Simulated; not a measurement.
# Bands, cutoff and cost in G0W0 for In2Se3 (layers cut from the bulk crystal), part 2 of 2

Aim: see how the G0W0 gap of In2Se3 (layers cut from the bulk crystal) on PBE moves with empty bands and screening cutoff, and what each rung costs.

G0W0 on PBE, plane waves, PAW. Known limits of the many-body steps: not at the basis limit; coarse mesh for a sheet; no spin-orbit coupling.

So far. Step 2 (131 empty bands, screening to 24 eV): The gap on the mesh goes from 0.47 eV to 1.06 eV, a correction of +0.59 eV. The program marks an edge row as in doubt. Between the two edge states, bare exchange in place of the xc potential would open the gap by 4.86 eV, and correlation takes back 4.27 eV. Step 3 (371 empty bands, screening to 48 eV): Against the run with 6×6×1 mesh, 131 empty bands, screening to 24 eV, the gap moves by −0.04 eV.

## 4. 798 empty bands, screening to 80 eV

input.yaml

```yaml
crystal:
  lattice:
    - [3.964323945, 0.0008273117, 0.0]
    - [-1.9830464137, 3.4329536581, 0.0]
    - [0.0, 0.0, 36.1]
  atoms:
    - { symbol: Se, position: [0.3359206535, 0.6692659313, 0.4108861016] }
    - { symbol: In, position: [0.669242487, 0.335924984, 0.4484169093] }
    - { symbol: Se, position: [0.002670878, 0.002662688, 0.5] }
    - { symbol: In, position: [0.336099269, 0.669400392, 0.5515830907] }
    - { symbol: Se, position: [0.6694211025, 0.3360594447, 0.5891138984] }
  periodic: [true, true, false]
kpoints:
  mp_grid: { grid: [6, 6, 1] }
hamiltonian:
  xc: pbe
scf:
  occupations: { method: fixed }
  convergence: { dr2_threshold: 1.0e-10 }
gw:
  n_empty_bands: 798
  ecut_chi: 80.0
  qp_bands: [v2, c2]
  qp_kpoints: band_edges
  screening: { model: contour_deformation }
```

On the command line:

```sh
$ dft run input.yaml --threads 3 --pin off --max-ram 92160MiB --backend cuda --events-out ev --progress --plain --runs-dir out --devices 1 --max-vram 13GiB  # rebuilt from the run's record
```

Numbers of over 12 decimals in the logs are rounded to 6 here.

The program printed:

```text
GPUs: using 1 of 1 available (devices: 1).
[...]
GPU FFT provider: cuFFT
GPU libraries: cuBLAS 13.8.2, cuFFT 12.4.0, cuSOLVER 12.3.4
Crystal: 5 atoms, lattice volume = 491.356 Å³
Basis set: ecut = 420 eV, 9721 PW (Γ)
Bands: 45, of which v1, the nominal top of the filled ones, is band 37 counted from 1 (36 counted from 0)
Symmetry: 2 space group operations
[...]
k-points: 20 of 36
[...]
1    39     -3.3724   -10.3144    -3.6278   -14.2886  0.7053    -3.0107    -3.0261  root
[...]
19    36     -6.4663   -17.3700     1.9996   -14.9348  0.6724    -6.9398    -6.9019  root
    19    37     -6.3777   -17.7532     1.8370   -15.4983  0.6824    -6.8262    -6.7956  root
    19    38     -5.6890   -10.5577    -2.5302   -13.2553  0.7112    -5.5190    -5.5216  root
    19    39     -3.3601    -9.7522    -3.7867   -13.8884  0.7034    -2.9926    -3.0106  root
[key lines of the parts left out:]
SCF converged after 10 iterations
Free energy (F): -27605.296869 eV
Fermi energy:    -6.157001 eV
```

Wall time 4.3 min (1 × NVIDIA H100 80GB HBM3 (shared by 6 runs) with 3 threads of AMD EPYC 7R13 (Zen 3), shared host); peak memory 6.3 GiB; 8.1 min of CPU time.

Numbers from this step:

| Quantity | Value |
| --- | --- |
| bands summed | 835 |
| plane waves in the screening matrix | 767 |
| G0W0 gap on the mesh | 1.038 eV |
| k of the valence top | 0, 0.1667, 0 |
| k of the conduction bottom | -0.5, 0, 0 |
| starting gap on the mesh | 0.4677 eV |
| least direct G0W0 gap on the computed points | 1.274 eV |

Against the run with 6×6×1 mesh, 371 empty bands, screening to 48 eV, the gap moves by +0.03 eV.

## 5. Changing the k mesh: 3×3×1 mesh, 371 empty bands, screening to 48 eV

A second mesh at equal bands and cutoff isolates the sampling error. Bands and cutoff differ from the step before, so it is read against an earlier run that matches them.

input.yaml: that of step 4 with these lines changed.

```diff
@@ -13,3 +13,3 @@
 kpoints:
-  mp_grid: { grid: [6, 6, 1] }
+  mp_grid: { grid: [3, 3, 1] }
 hamiltonian:
@@ -18,6 +18,5 @@
   occupations: { method: fixed }
-  convergence: { dr2_threshold: 1.0e-10 }
 gw:
-  n_empty_bands: 798
-  ecut_chi: 80.0
+  n_empty_bands: 371
+  ecut_chi: 48.0
   qp_bands: [v2, c2]
```

The program printed:

```text
GPUs: using 1 of 1 available (devices: 1).
[...]
GPU FFT provider: cuFFT
GPU libraries: cuBLAS 13.8.2, cuFFT 12.4.0, cuSOLVER 12.3.4
Crystal: 5 atoms, lattice volume = 491.356 Å³
Basis set: ecut = 420 eV, 9721 PW (Γ)
Bands: 45, of which v1, the nominal top of the filled ones, is band 37 counted from 1 (36 counted from 0)
Symmetry: 2 space group operations
[...]
k-points: 5 of 9
[...]
1    39     -3.0273   -10.2500    -3.7767   -14.5669  0.7247    -2.4744    -2.4870  root
[...]
4    36     -6.4121   -17.0120     2.2103   -14.7308  0.6973    -6.4832    -6.4830  root
     4    37     -6.1641   -17.9723     2.3457   -15.5284  0.7024    -6.2628    -6.2623  root
     4    38     -4.9746   -10.0772    -3.0152   -13.3647  0.7321    -4.6996    -4.7023  root
     4    39     -3.0273   -10.2500    -3.7767   -14.5670  0.7247    -2.4744    -2.4871  root
[key lines of the parts left out:]
SCF converged after 8 iterations
Free energy (F): -27604.769236 eV
Fermi energy:    -6.094066 eV
```

Elapsed: 19 s, on 1 × NVIDIA H100 80GB HBM3 (shared by 6 runs) with 3 threads; peak memory 1.7 GiB.

Numbers from this step:

```
bands summed                                 : 408
plane waves in the screening matrix          : 365
G0W0 gap on the mesh                         : 1.523 eV
k of the valence top                         : 0, 0, 0
k of the conduction bottom                   : 0.3333, 0, 0
starting gap on the mesh                     : 1.119 eV
least direct G0W0 gap on the computed points : 1.560 eV
```

Against the run with 6×6×1 mesh, 371 empty bands, screening to 48 eV, the gap moves by +0.51 eV, while the start moved by +0.65 eV. A band edge is found at another k point on this mesh.

## 6. The runs together

Times are wall times on 1 × NVIDIA H100 80GB HBM3 (shared by 6 runs) with 3 threads of AMD EPYC 7R13 (Zen 3), shared host, good to a factor of about two.

```
 mesh        files            frequency  bands summed  cutoff (eV)  start (eV)  G0W0 (eV)     time  host memory (GiB)
6×6×1  default PAW  contour deformation           168           24       0.468      1.055     42 s                1.8
6×6×1  default PAW  contour deformation           408           48       0.468      1.011    2 min                3.0
6×6×1  default PAW  contour deformation           835           80       0.468      1.038  4.3 min                6.3
3×3×1  default PAW  contour deformation           408           48       1.119      1.523     19 s                1.7
```

How the two edges are built up, in eV (the quasiparticle level is the starting level plus Σx plus Σc less Vxc):

```
      run               edge  start      Σx     Σc     Vxc     Z     QP
168 bands        valence top  -6.16  -17.83   2.23  -15.66  0.70  -6.09
168 bands  conduction bottom  -5.69  -10.56  -2.04  -13.26  0.72  -5.04
408 bands        valence top  -6.16  -17.83   1.98  -15.66  0.69  -6.35
408 bands  conduction bottom  -5.69  -10.56  -2.34  -13.26  0.71  -5.34
835 bands        valence top  -6.16  -17.83   1.76  -15.66  0.69  -6.56
835 bands  conduction bottom  -5.69  -10.56  -2.53  -13.26  0.71  -5.52
```

## 7. Summary of results

```json
{
  "168 bands, 24 eV": "1.055 eV",
  "408 bands, 48 eV": "1.011 eV",
  "835 bands, 80 eV": "1.038 eV",
  "mesh and start": "6×6×1, PBE"
}
```

What this shows: From 168 to 835 bands the gap moves by −0.02 eV while the time grows 6.1-fold. Σc changes by −0.47 eV at the valence top and −0.49 eV at the conduction bottom, so the levels themselves move more than the gap between them. The gap turns back along the series, so no limit is drawn from it. On the 3×3×1 mesh in place of 6×6×1 the gap differs by +0.51 eV, of which +0.65 eV is already in the start. The mesh in the plane is coarse for a sheet; gap and any exciton binding can still move on denser ones. The many-body steps are scalar-relativistic: spin-orbit coupling is not in them.

[Paths, hosts, dates, memory and timing lines, banners, echoed tables and standing remarks are left out of the program output.]

[Logs are printed without paths, hosts, clocks, repeated set-up lines and the standing remarks that a program may print on its own settings, such as how far it seeks lower states.]

[Runs of the session that timed out or met a known fault of the program may be left out.]

[Cells called generated may have been cut or substituted from an entry of the Crystallography Open Database or the Materials Project.]

[Hosts, paths, dates, database ids (printed as entryN), source tags and the programs' standing remarks are cut or masked in the printed files.]
